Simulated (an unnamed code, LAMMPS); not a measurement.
## Aqueous Fe2+ and Cl-, 3.5 mol of salt per kg of water at 300 K (102 atoms): a reference run and its variants

Density of this cell: 1.35 g/cm³. The cell holds 102 atoms: 32 O, 64 H, 2 Fe and 4 Cl. Its edges and angles: a = 10.067 Å, b = 10.067 Å, c = 10.067 Å, α = 90.0°, β = 90.0°, γ = 90.0°. 32 H2O, 2 Fe2+, 4 Cl- placed at random, at 1.35 g/cm³; overlaps pushed apart, then 10 ps at 420 K with divalent ions of Li, Roberts, Chakravorty and Merz (J. Chem. Theory Comput. 9, 2733 (2013)); Joung-Cheatham ions (J. Phys. Chem. B 112, 9020 (2008)); SPC/E water (Berendsen, Grigera and Straatsma, J. Phys. Chem. 91, 6269 (1987)). Snapshot after 20 ps at 300 K and fixed volume.

Geometry: as built.

Reference run: Kohn-Sham DFT, PBE+D4, PAW (set soft_2), plane waves (unnamed code), cutoff 420 eV, Γ point, fermi-dirac smearing of 0.05 eV, spin polarised, started with 2 parallel moments, ending at 8.0 μB in the cell.

```
r.m.s. force component                           : 0.5568 eV/Å
pressure                                         : -0.813 GPa
gap (highest filled to lowest empty level) : 0.3585 eV
SCF cycles                                       : 32
time                                             : 15 s on 8 threads of Intel Xeon Platinum 8488C (Sapphire Rapids), shared host
```

Variants, in no order:
A. norm-conserving potentials (1240 eV)
B. functional r2SCAN+D4 (500 eV)
C. k-mesh 2×2×2

In doubt: on Fe and Co compounds r2SCAN can change the orbital order between nearby geometries, unless the shell is half filled (in some of the runs), which bears on forces and vibrations.

Q: Order the variants from the smallest to the largest r.m.s. change of the forces.

C, A, B.

```csv
variant,"Δ force, r.m.s. (meV/Å)",share of r.m.s. force (%)
C. k-mesh 2×2×2,4.73,0.849
A. norm-conserving potentials (1240 eV),22.9,4.11
B. functional r2SCAN+D4 (500 eV),254,45.7
```

In the spin-polarised runs the search for a state of lower energy was switched off. The run was spin polarised, started with 2 parallel moments, ending at 8.0 μB in the cell; that starting order needn't be the real material's, and it bears on forces, charges and levels. Without a Hubbard term or exact exchange, open shells on Fe are likely too delocalised.

[Logs are printed without paths, hosts, clocks, repeated set-up lines and the standing remarks that a program may print on its own settings, such as how far it seeks lower states.]

[Hosts, paths, dates, database ids (printed as entryN), source tags and the programs' standing remarks are cut or masked in the printed files.]
